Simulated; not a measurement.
# Al2O3 (R-3c): V_O, q = −1

One charge state (−1) of a vacancy in Al2O3 (R-3c), run in a cell of 80 host atoms with 1 O taken out.

Main program and level: unnamed code; plane-wave PAW DFT, PBEsol and r2SCAN; relaxation and single points of a defect supercell at fixed charge in a uniform background.

## (1) The starting structure

The cell holds 79 atoms: 32 Al and 47 O. Its edges and angles: a = 10.278 Å, b = 10.278 Å, c = 10.278 Å, α = 55.3°, β = 55.3°, γ = 55.3°. It derives from Al2O3 (space group R-3c). Nearest the centre at fractional (0.625, 0.278, 0.472): Al2 at 1.86 Å, Al41 at 1.86 Å, Al52 at 1.97 Å, Al53 at 1.97 Å, O16 at 2.53 Å, O79 at 2.53 Å, O18 at 2.62 Å, O57 at 2.62 Å. The cell carries charge −1.

Structure file:

```xyz
79
Lattice="4.7733 2.7559 8.6752 -4.7733 2.7559 8.6752 0.0000 -5.5117 8.6752" Properties=species:S:1:pos:R:3 pbc="T T T"
Al    0.0000    0.0000    8.4317
Al    0.0000    0.0000   11.0876
Al    0.0000    0.0000    1.9253
Al    0.0000    0.0000    4.5811
O     0.9268   -1.3779    5.4220
O     1.6567    0.1137    7.5908
O    -1.6567   -0.1137    5.4220
O     0.7299    1.4916    5.4220
O    -0.7299   -1.4916    7.5908
O    -0.9268    1.3779    7.5908
Al    0.0000   -2.7559   12.7694
Al    0.0000   -2.7559   15.4252
Al    0.0000   -2.7559    6.2629
Al    0.0000   -2.7559    8.9188
O     0.9268   -4.1338    9.7597
O     1.6567   -2.6422   11.9285
O    -1.6567   -2.8696    9.7597
O     0.7299   -1.2642    9.7597
O    -0.7299   -4.2475   11.9285
O    -0.9268   -1.3779   11.9285
Al   -2.3867    1.3779   12.7694
Al   -2.3867    1.3779   15.4252
Al   -2.3867    1.3779    6.2629
Al   -2.3867    1.3779    8.9188
O    -1.4598    0.0000    9.7597
O    -0.7299    1.4916   11.9285
O    -4.0434    1.2642    9.7597
O    -1.6567    2.8696    9.7597
O    -3.1166   -0.1137   11.9285
O    -3.3135    2.7559   11.9285
Al   -2.3867   -1.3779   17.1070
Al   -2.3867   -1.3779   19.7628
Al   -2.3867   -1.3779   10.6005
Al   -2.3867   -1.3779   13.2564
O    -1.4598   -2.7559   14.0973
O    -0.7299   -1.2642   16.2661
O    -4.0434   -1.4916   14.0973
O    -1.6567    0.1137   14.0973
O    -3.1166   -2.8696   16.2661
O    -3.3135    0.0000   16.2661
Al    2.3867    1.3779   12.7694
Al    2.3867    1.3779   15.4252
Al    2.3867    1.3779    6.2629
Al    2.3867    1.3779    8.9188
O     3.3135    0.0000    9.7597
O     4.0434    1.4916   11.9285
O     0.7299    1.2642    9.7597
O     3.1166    2.8696    9.7597
O     1.4598    2.7559   11.9285
Al    2.3867   -1.3779   17.1070
Al    2.3867   -1.3779   19.7628
Al    2.3867   -1.3779   10.6005
Al    2.3867   -1.3779   13.2564
O     3.3135   -2.7559   14.0973
O     4.0434   -1.2642   16.2661
O     0.7299   -1.4916   14.0973
O     3.1166    0.1137   14.0973
O     1.6567   -2.8696   16.2661
O     1.4598    0.0000   16.2661
Al    0.0000    2.7559   17.1070
Al    0.0000    2.7559   19.7628
Al    0.0000    2.7559   10.6005
Al    0.0000    2.7559   13.2564
O     0.9268    1.3779   14.0973
O     1.6567    2.8696   16.2661
O    -1.6567    2.6422   14.0973
O     0.7299    4.2475   14.0973
O    -0.7299    1.2642   16.2661
O    -0.9268    4.1338   16.2661
Al    0.0000    0.0000   21.4446
Al    0.0000    0.0000   24.1004
Al    0.0000    0.0000   14.9382
Al    0.0000    0.0000   17.5940
O     0.9268   -1.3779   18.4349
O     1.6567    0.1137   20.6037
O    -1.6567   -0.1137   18.4349
O     0.7299    1.4916   18.4349
O    -0.7299   -1.4916   20.6037
O    -0.9268    1.3779   20.6037
```

Known beforehand: the electronic dielectric constant, (3.29, 3.29, 3.26), and the static one, (9.66, 9.66, 11.75), from a response run on this crystal (DFPT, PBEsol) at that run's own cell.

The cell's shortest repeat is 9.5 Å.

Spin is on, and the cell's moment is fixed at 1 μB.

## (2) Relaxing the atoms, PBEsol

Each atom starts 0.05 Å or so off its site in a random direction: a symmetric start keeps its symmetry, and would miss off-centre moves and Jahn–Teller distortions. Forces are taken at one point at (¼, ¼, ¼). The cell holds 1 electron more than the neutral one, with a uniform background that keeps it neutral on the whole. The electron count is odd, so at least one spin is unpaired; this run locks the moment at 1 μB.

File qm1_M1.relax/input.yaml:

```yaml
crystal:
  lattice:
    - [2.38665266, 1.37793456, 4.33762254]
    - [-2.38665266, 1.37793456, 4.33762254]
    - [0.0, -2.75586912, 4.33762254]
  atoms:
    - { symbol: Al, position: [0.6479532, 0.6479532, 0.6479532] }
    - { symbol: Al, position: [0.8520468, 0.8520468, 0.8520468] }
    - { symbol: Al, position: [0.1479532, 0.1479532, 0.1479532] }
    - { symbol: Al, position: [0.3520468, 0.3520468, 0.3520468] }
    - { symbol: O, position: [0.44416831, 0.05583169, 0.75] }
    - { symbol: O, position: [0.94416831, 0.25, 0.55583169] }
    - { symbol: O, position: [0.05583169, 0.75, 0.44416831] }
    - { symbol: O, position: [0.75, 0.44416831, 0.05583169] }
    - { symbol: O, position: [0.25, 0.55583169, 0.94416831] }
    - { symbol: O, position: [0.55583169, 0.94416831, 0.25] }
  supercell: [2, 2, 2]
  defects: [{ vacancy: 48 }]
total_charge: -1
basis:
  ecutwfc: 420
  xc_grid: 2
hamiltonian:
  xc: pbesol
  pseudopotentials: { kind: paw, paw: { folder: soft_1 }, xc_functional: pbe }
kpoints:
  mp_grid: { grid: [1, 1, 1], shift: [0.25, 0.25, 0.25] }
magnetization:
  spin_polarized: true
  initial_magnetization: 1
  spin_locking: { lock_magnetization: hard }
scf:
  occupations: { method: fixed }
  max_iter: 100
output:
  forces: true
  charged_corrections: { epsilon: [3.29, 3.29, 3.26], static_epsilon: [9.66, 9.66, 11.75] }
relax:
  f_tol: 0.02
  max_steps: 80
  random_displacement: { amplitude: 0.05, seed: 6125 }
checkpoint:
  write: "../qm1_M1.relax.run"
  compress: false
  write_wavefunctions: true
  write_every: 100000
```

Started as:

```console
$ dft run input.yaml --threads 4 --pin off --max-ram 7536MiB --backend cpu --events-out ev --progress --plain --runs-dir out
```

Numbers of over 12 decimals in the logs are rounded to 6 here.

What it wrote:

```text
[... repeated set-up lines and file paths are left out, and long positions are rounded to six places ...]
Engine: dft, aarch64-unknown-linux-gnu
Pseudopotentials: kind: paw
Pseudopotential: Al, paw, valence charge 3, recommended cutoff 420 eV (normal), soft_1/Al.paw
Pseudopotential: O, paw, valence charge 6, recommended cutoff 420 eV (normal), soft_1/O.paw
Functional definition: PBEsol
  exchange = pbesol_x
  correlation = pbesol_c
Crystal: 79 atoms, lattice volume = 684.717 Å³
Basis set: ecut = 420 eV, 13355 PW (Γ), exchange–correlation on 144×144×144 points (8 copies of the dense FFT grid, shifted against one another)
Bands: 269, of which v1, the nominal top of the filled ones, is band 190 counted from 1 (189 counted from 0)
Symmetry: 1 space group operations
k-points: 1
Non-local potential: Al, projectors of the file, l = 0: 2, l = 1: 2, l = 2: 1
Non-local potential: O, projectors of the file, l = 0: 2, l = 1: 2, l = 2: 1
PAW form: soft (Blöchl's): semilocal exchange-correlation on the pseudo side does not see the compensation charge
PAW frozen core: Al, regenerated for the run's functional, and the local potential with it (the file was generated under x = pbe(κ = 0.804, μ = 0.219515), c = pbe(β = 0.066725))
PAW frozen core: O, regenerated for the run's functional, and the local potential with it (the file was generated under x = pbe(κ = 0.804, μ = 0.219515), c = pbe(β = 0.066725))
PAW one-centre angular grid: Al, 110 points (default); XC on 64 Gauss nodes
PAW one-centre angular grid: O, 110 points (default); XC on 64 Gauss nodes
Initial density: superposition of atomic densities (chi_scale 0.1, normalization cell, long waves kept (reshape's long-wave potential 0.18 eV rms))
Starting moments: Σ|m| = 1 μB on 79 of 79 sites
Initial wavefunctions: pseudopotential atomic-orbital guess
Functional: x = pbesol(κ = 0.804, μ = 0.123457), c = pbesol(β = 0.046)
SCF iter   1: F=—  HF=-43272.659571 eV  |F-HF|=—  |Δ(HF+E_count)|=         —  Δρ=5.54e-2 (↑5.47e-2 ↓5.54e-2)  dr2=8.01e1  dr2_m=3.49e-3  M=1.000 μB ∫|m|=1.001 μB  β_m=0.30  ethr=3.10e-3  ⟨swp⟩=5.0  Hψ=1634  notcnv=0  defer=152
preconditioner: auto → Resta (q_TF=auto, 2.472 Å⁻¹)  ε∞=3.3  [insulator: Δε(μ)=0.567 eV  Ē_g=18.148 eV  n_scr=174 (ndim 8)  ℏωp=27.6 eV  f_vac=0.000  ε∞_Penn≈3.3]
spin=Collinear: Resta preconditioning applied to the charge; magnetization (m = ρ↑ − ρ↓) channel mixes plain (no charge-response kernel on spin).
SCF iter   2: F=—  HF=-43255.873047 eV  |F-HF|=—  |Δ(HF+E_count)|=    1.68e1  Δρ=2.75e-2 (↑2.69e-2 ↓2.75e-2)  dr2=2.05e1  dr2_m=1.88e-3  M=1.000 μB ∫|m|=1.003 μB  β_m=0.44  ethr=3.10e-3  ⟨swp⟩=2.0  Hψ=900  notcnv=0  defer=150
SCF iter   3: F=—  HF=-43250.495730 eV  |F-HF|=—  |Δ(HF+E_count)|=    5.38e0  Δρ=1.18e-2 (↑1.16e-2 ↓1.18e-2)  dr2=1.95e0  dr2_m=4.10e-4  M=1.000 μB ∫|m|=1.011 μB  β_m=0.69  ethr=3.10e-3  ⟨swp⟩=2.0  Hψ=770  notcnv=0  defer=152
SCF iter   4: F=—  HF=-43250.107453 eV  |F-HF|=—  |Δ(HF+E_count)|=   3.88e-1  Δρ=8.67e-4 (↑8.67e-4 ↓8.49e-4)  dr2=1.25e-2  dr2_m=1.59e-5  M=1.000 μB ∫|m|=1.023 μB  β_m=0.76  ethr=5.15e-4  ⟨swp⟩=2.0  Hψ=479  notcnv=0  defer=154
SCF iter   5: F=—  HF=-43250.111569 eV  |F-HF|=—  |Δ(HF+E_count)|=   4.12e-3  Δρ=3.90e-4 (↑3.90e-4 ↓3.75e-4)  dr2=2.83e-3  dr2_m=2.95e-6  M=1.000 μB ∫|m|=1.023 μB  β_m=0.76  ethr=3.30e-6  ⟨swp⟩=3.0  Hψ=825  notcnv=0  defer=155
SCF iter   6: F=—  HF=-43250.112309 eV  |F-HF|=—  |Δ(HF+E_count)|=   7.41e-4  Δρ=1.72e-4 (↑1.68e-4 ↓1.72e-4)  dr2=6.06e-4  dr2_m=4.79e-7  M=1.000 μB ∫|m|=1.022 μB  β_m=0.76  ethr=7.46e-7  ⟨swp⟩=2.0  Hψ=767  notcnv=0  defer=155
SCF iter   7: F=—  HF=-43250.112371 eV  |F-HF|=—  |Δ(HF+E_count)|=   6.16e-5  Δρ=3.25e-5 (↑3.25e-5 ↓3.23e-5)  dr2=3.01e-5  dr2_m=2.32e-8  M=1.000 μB ∫|m|=1.022 μB  β_m=0.86  ethr=1.60e-7  ⟨swp⟩=2.0  Hψ=681  notcnv=0  defer=155
SCF iter   8: F=-43250.112383 eV  HF=-43250.112387 eV  |F-HF|=3.60e-6  |Δ(HF+E_count)|=   1.59e-5  Δρ=1.79e-5 (↑1.79e-5 ↓1.77e-5)  dr2=6.85e-6  dr2_m=1.56e-9  M=1.000 μB ∫|m|=1.022 μB  ethr=2.64e-9  ⟨swp⟩=3.5  Hψ=1305  notcnv=0
SCF 1 converged in 8 iterations: F = -43250.112383 eV  dr2 = 6.85e-6
  greatest PAW one-centre occupation: 0.863 electrons in one spin orbital (limit 2), on the O atom at site 67 (counted from 0), in its partial waves of l = 0
relax step   1: F+E_penalty+E_count = -43250.11238324 eV  Δ(F+E_penalty+E_count) = +0.000e0 eV  max|allowed force component| = 1.530e0 eV/Å  Δτ_max = 0.0000 Å  (8 SCF iters, dr2 threshold 1.00e-5 eV, accepted)
[... the SCF cycles and remarks between the steps are left out from here to the last step ...]
relax step   2: F+E_penalty+E_count = -43251.16530314 eV  Δ(F+E_penalty+E_count) = -1.053e0 eV  max|allowed force component| = 1.055e0 eV/Å  Δτ_max = 0.0427 Å  (5 SCF iters, dr2 threshold 1.00e-4 eV, accepted)
relax step   3: F+E_penalty+E_count = -43251.91330071 eV  Δ(F+E_penalty+E_count) = -7.480e-1 eV  max|allowed force component| = 1.115e-1 eV/Å  Δτ_max = 0.0779 Å  (5 SCF iters, dr2 threshold 6.95e-5 eV, accepted)
relax step   4: F+E_penalty+E_count = -43251.91974283 eV  Δ(F+E_penalty+E_count) = -6.442e-3 eV  max|allowed force component| = 2.415e-2 eV/Å  Δτ_max = 0.0183 Å  (5 SCF iters, dr2 threshold 7.78e-7 eV, accepted)
SCF iter   1: F=—  HF=-43251.919531 eV  |F-HF|=—  |Δ(HF+E_count)|=         —  Δρ=6.47e-5 (↑6.45e-5 ↓6.47e-5)  dr2=9.42e-5  dr2_m=1.89e-6  M=1.000 μB ∫|m|=1.022 μB  β_m=0.30  ethr=3.94e-7  ⟨swp⟩=5.0  Hψ=1053  notcnv=0  defer=155
SCF iter   2: F=—  HF=-43251.919974 eV  |F-HF|=—  |Δ(HF+E_count)|=   4.43e-4  Δρ=4.61e-5 (↑4.61e-5 ↓4.46e-5)  dr2=4.44e-5  dr2_m=1.32e-6  M=1.000 μB ∫|m|=1.022 μB  β_m=0.61  ethr=2.49e-8  ⟨swp⟩=1.5  Hψ=555  notcnv=0  defer=150
SCF iter   3: F=—  HF=-43251.919966 eV  |F-HF|=—  |Δ(HF+E_count)|=   8.54e-6  Δρ=1.13e-5 (↑1.13e-5 ↓1.05e-5)  dr2=2.49e-6  dr2_m=7.39e-8  M=1.000 μB ∫|m|=1.022 μB  β_m=0.62  ethr=1.17e-8  ⟨swp⟩=2.0  Hψ=673  notcnv=0  defer=150
SCF iter   4: F=—  HF=-43251.919965 eV  |F-HF|=—  |Δ(HF+E_count)|=   2.82e-7  Δρ=3.35e-6 (↑3.35e-6 ↓3.11e-6)  dr2=2.46e-7  dr2_m=6.33e-9  M=1.000 μB ∫|m|=1.022 μB  β_m=0.72  ethr=6.57e-10  ⟨swp⟩=2.0  Hψ=675  notcnv=0  defer=150
iter 5 did not close the SCF: its close was put off for a magnetic moment that had not settled (scf_convergence_deferred on its scf_iter line)
SCF iter   5: F=-43251.919965 eV  HF=-43251.919965 eV  |F-HF|=7.39e-9  |Δ(HF+E_count)|=   2.39e-8  Δρ=9.48e-7 (↑9.48e-7 ↓8.95e-7)  dr2=1.84e-8  dr2_m=4.42e-10  M=1.000 μB ∫|m|=1.022 μB  β_m=0.76  ethr=2.64e-11  ⟨swp⟩=3.5  Hψ=1256  notcnv=0
SCF iter   6: F=-43251.919965 eV  HF=-43251.919965 eV  |F-HF|=1.57e-9  |Δ(HF+E_count)|=  3.35e-10  Δρ=4.15e-7 (↑3.67e-7 ↓4.15e-7)  dr2=2.91e-9  dr2_m=5.77e-11  M=1.000 μB ∫|m|=1.022 μB  ethr=4.87e-12  ⟨swp⟩=1.0  Hψ=1288  notcnv=0
SCF 5 converged in 6 iterations: F = -43251.919965 eV  dr2 = 2.91e-9
relax step   5: F+E_penalty+E_count = -43251.91996526 eV  Δ(F+E_penalty+E_count) = -2.224e-4 eV  max|allowed force component| = 1.083e-2 eV/Å  Δτ_max = 0.0055 Å  (6 SCF iters, accepted)
NSCF: frozen V_eff on 1 k-points
the band table was solved once a step of the walk had ended and its energy, with any forces and stress, was formed, with the checks that follow a solve (2817 applications of the Hamiltonian). They found nothing against the state; [...]
SCF converged after 6 iterations
Stability checked in part: among states of this total moment the steps that led to this state did not find it unstable. No probe was made; neither looks for a lower state of another moment (fixed_total_moment; see scf.lower_state_search)
Magnetization: 1.0000 μB (190.0000 up, 189.0000 down)
Absolute magnetization: 1.0219 μB (∫|ρ↑−ρ↓|, with the PAW one-centre terms)
Spin contamination: 0.0003 ħ² per cell (⟨S²⟩ above its minimum at these occupations)
Per-site moments (μB) at R_I (Å): [(0.00423036, 0.769069), (0.00790806, 0.775885), (0.0030846, 0.766972), [... 76 left out ...]
Free energy (F): -43251.919965 eV
Harris-Foulkes:  -43251.919965 eV  (|F-HF|=1.57e-9)
Internal energy: -43251.919965 eV  (E = F + TS)
E sigma→0 (E₀):  -43251.919965 eV
Fermi energy:    13.797183 (↑ 13.797183, ↓ 9.726175) eV
--- Per-component energies (eV) ---
  E_band       = 427.918694
  E_kinetic    = 8936.515284
  E_local      = -15737.243145  (includes V_loc(G=0)·N_el)
  E_nonlocal   = 2777.604420
  E_hartree    = 5984.521565
  E_xc         = -4618.940083
  E_vxc        = -5336.100946  (∫ρ·V_xc dr)
  E_paw        = -22021.471949  (= ΣΔE_a)
  E_vpaw       = -2181.939141  (= ΣTr[D̂ρ^β])
  E_aug_tail   = 0.037192  (compensation charges beyond the density's cutoff)
  E_ewald      = -18575.214230
  E_core_change = 2.270982  (= ΣΔE_core)
  E_smearing   = -0.000000  (= −TS)
  E_closure    = 0.000000  (closes the sum)
  E_deformation_potential = -18.414363  (in the stress; not in F)
  Σ components = -43251.919965   (vs F -43251.919965, Δ=0.00e0)
--- Forces (eV/Å), atoms counted from 1 ---
  atom   1  Al    -0.00036993    -0.00074417    -0.00046309
  atom   2  Al    -0.00575437    -0.00486082    -0.01082818
  [... 13 atoms left out ...]
  atom  16  O      0.00052265     0.00923050     0.00053331
  [... 1 atom left out ...]
  atom  18  O     -0.00001564    -0.00189278     0.00184927
  [... 22 atoms left out ...]
  atom  41  Al     0.00773213     0.00047834     0.01036366
  [... 3 atoms left out ...]
  atom  45  O     -0.00096744     0.00082570     0.00385539
  [... 6 atoms left out ...]
  atom  52  Al    -0.00155980     0.00089189    -0.00571200
  atom  53  Al     0.00121143     0.00149109     0.00646768
  [... 3 atoms left out ...]
  atom  57  O      0.00157654    -0.00036644    -0.00112317
  [... 6 atoms left out ...]
  atom  64  O     -0.00068736     0.00032944    -0.00441096
  [... 14 atoms left out ...]
  atom  79  O     -0.00726321     0.00296852    -0.00098030
  max |Σ_I F_I| component: 2.50e-6 eV/Å
--- Charged-cell corrections in eV (Makov–Payne, q = -1.000 e, ε = [9.660, 9.660, 11.750]) ---
  F (periodic)     = -43251.919965  (uncorrected; the corrections below are reported, never added to it)
  E_corr1          = +0.228800  (monopole, q²α_M/2ε̄L, of the cell on which ε is isotropic)
  F Makov-Payne    = -43251.691166  (F + E_corr1; no measured alignment; for a localised charge, not one spread in a band: unchecked)
  no potential alignment in this run, which stands beside a crystal: run the host's input off dft write-host-input, and read the two finished runs by dft place-levels (neither reads a slab, a wire or a sheet, whose cell leaves a vacuum)
--- Band table (eV) ---
  k-point 0 ↑: bands = ["-11.6417", "-11.1272", "-10.6951", "-10.6821", [... 261 left out ...] "20.2945", "20.3790", "20.4333", "20.5048"]
  k-point 0 ↓: bands = ["-11.6265", "-11.1127", "-10.6814", "-10.6685", [... 261 left out ...] "20.3338", "20.4158", "20.4680", "20.5400"]
--- Relaxed structure (5 steps of the walk, 5 accepted, 0 SCFs on fresh bases) ---
  F+E_penalty+E_count = -43251.91996526 eV   max|allowed force component| = 1.083e-2 eV/Å
  atoms:
    - { symbol: Al, position: [0.324321, 0.325215, 0.324788] }
    - { symbol: Al, position: [0.438731, 0.418336, 0.428000] }
    [... 13 atoms left out ...]
    - { symbol: O, position: [0.473654, 0.126885, 0.775688] }
    [... 1 atom left out ...]
    - { symbol: O, position: [0.375089, 0.220679, 0.528480] }
    [... 22 atoms left out ...]
    - { symbol: Al, position: [0.812247, 0.322469, 0.332061] }
    [... 3 atoms left out ...]
    - { symbol: O, position: [0.722821, 0.029041, 0.374840] }
    [... 6 atoms left out ...]
    - { symbol: Al, position: [0.573522, 0.074186, 0.573826] }
    - { symbol: Al, position: [0.677387, 0.176633, 0.676232] }
    [... 3 atoms left out ...]
    - { symbol: O, position: [0.875825, 0.221971, 0.529755] }
    [... 6 atoms left out ...]
    - { symbol: O, position: [0.721407, 0.529469, 0.375542] }
    [... 14 atoms left out ...]
    - { symbol: O, position: [0.777263, 0.974777, 0.623541] }
```

It took 81 s on 4 threads of Arm Neoverse V1, shared host; peak memory 2.2 GiB; 5.3 min of CPU time.

Step by step:

```
step  energy less that of the first step (eV)  largest force component (eV/Å)
   1                                   0.0000                          1.5302
   2                                  -1.0529                          1.0546
   3                                  -1.8009                          0.1115
   4                                  -1.8074                          0.0242
   5                                  -1.8076                          0.0108
```

The atoms that moved most (Å, from the sites as typed, ahead of the random displacement, the mean shift of all atoms taken out):

```
atom      dx      dy      dz  length
 Al2   0.097   0.001   0.053   0.110
Al41  -0.049  -0.083  -0.053   0.110
Al33   0.021   0.017  -0.004   0.027
 Al4  -0.025  -0.009   0.004   0.027
 O79  -0.017   0.012  -0.003   0.021
 O16  -0.002   0.020   0.003   0.021
 O18   0.006  -0.008  -0.014   0.018
 O57   0.004  -0.010   0.014   0.018
```

The largest force component ends at 0.0108 eV/Å, within the tolerance of 0.02 eV/Å. The energy fell by 1.81 eV, counted from the randomly displaced start.

The atoms nearest to the centre after the run:

```
atom  distance (Å)
 Al2         1.748
Al41         1.757
Al52         1.974
Al53         1.985
 O16         2.507
 O79         2.508
 O18         2.630
 O57         2.644
```

(Continued in part 2 of 2.)

[Logs are printed without paths, hosts, clocks, repeated set-up lines and the standing remarks that a program may print on its own settings, such as how far it seeks lower states.]

[Hosts, paths, dates, database ids (printed as entryN), source tags and the programs' standing remarks are cut or masked in the printed files.]

[A defect's name tells the site on which it was built; relaxed atoms can leave that site.]

[For some hosts the program warned that the k-mesh of the response run may be too coarse for force constants and the static dielectric constant; such warnings are not shown here.]
